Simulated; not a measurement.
```json
{"subject": "Angle-resolved view of the (100) face of hcp Ru (12-atom slab)", "lattice_ang": [[2.7058, 0.0, 0.0], [0.0, 4.2819, 0.0], [0.0, 0.0, 25.4976]], "atoms": [["Ru", 0.0, 0.25, 0.7388], ["Ru", 0.5, 0.75, 0.7127], ["Ru", 0.5, 0.25, 0.6526], ["Ru", 0.0, 0.75, 0.6224], ["Ru", 0.0, 0.25, 0.5613], ["Ru", 0.5, 0.75, 0.5306], ["Ru", 0.5, 0.25, 0.4694], ["Ru", 0.0, 0.75, 0.4387], ["Ru", 0.0, 0.25, 0.3776], ["Ru", 0.5, 0.75, 0.3474], ["Ru", 0.5, 0.25, 0.2873], ["Ru", 0.0, 0.75, 0.2612]], "method": "DFT, PBEsol, plane-wave PAW, default files, scalar-relativistic", "program": "unnamed code", "settings_of_one_run": "cutoff 420 eV, 14×10×1 k-mesh, Fermi-Dirac occupations, smearing width 0.05 eV, photon energies (21.2, 40.8, 1486.7, 2150, 8047.8) eV, gaussian fwhm 0.6 eV, lorentzian fwhm at zero 0.1 eV, lorentzian slope 0.05 eV per eV, sample temperature 77 K, light linear, analyser angle 54.7 deg from the beam (unpolarised) or the polarisation (linear), emission gaussian fwhm 0.5 eV, DOS method Gaussian, spectral half width 0.2 eV, supercell matrix ([1, 0, 0], [0, 1, 0], [0, 0, 1]), primitive lattice ([2.7058, 0.0, 0.0], [0.0, 4.2819, 0.0], [0.0, 0.0, 25.497555]) Å, paw", "cost": "2 runs, 2.2 min in all on 4 threads of Arm Neoverse V1, shared host (the runs of this entry)", "notes": "The program’s warnings: gradients without spin orbit and xc potential rough in thin density.", "results": {"work_function": "4.89 eV", "ru_4d_centre_of_the_filled_part_above_minus_10_ev_from_the_plotted_curve_middle": "-3.15 eV", "ru_4d_centre_of_the_filled_part_above_minus_10_ev_from_the_plotted_curve_layer_1": "-2.59 eV", "ru_4d_centre_of_the_filled_part_above_minus_10_ev_from_the_plotted_curve_layer_3": "-3.39 eV"}}
```

[Logs are printed without paths, hosts, clocks, repeated set-up lines and the standing remarks that a program may print on its own settings, such as how far it seeks lower states.]

[Hosts, paths, dates, database ids (printed as entryN), source tags and the programs' standing remarks are cut or masked in the printed files.]

[Maps of the electrostatic potential energy from the program leave out the sawtooth potential of an applied field or a dipole correction, so their vacuum need not be flat; work functions include it.]
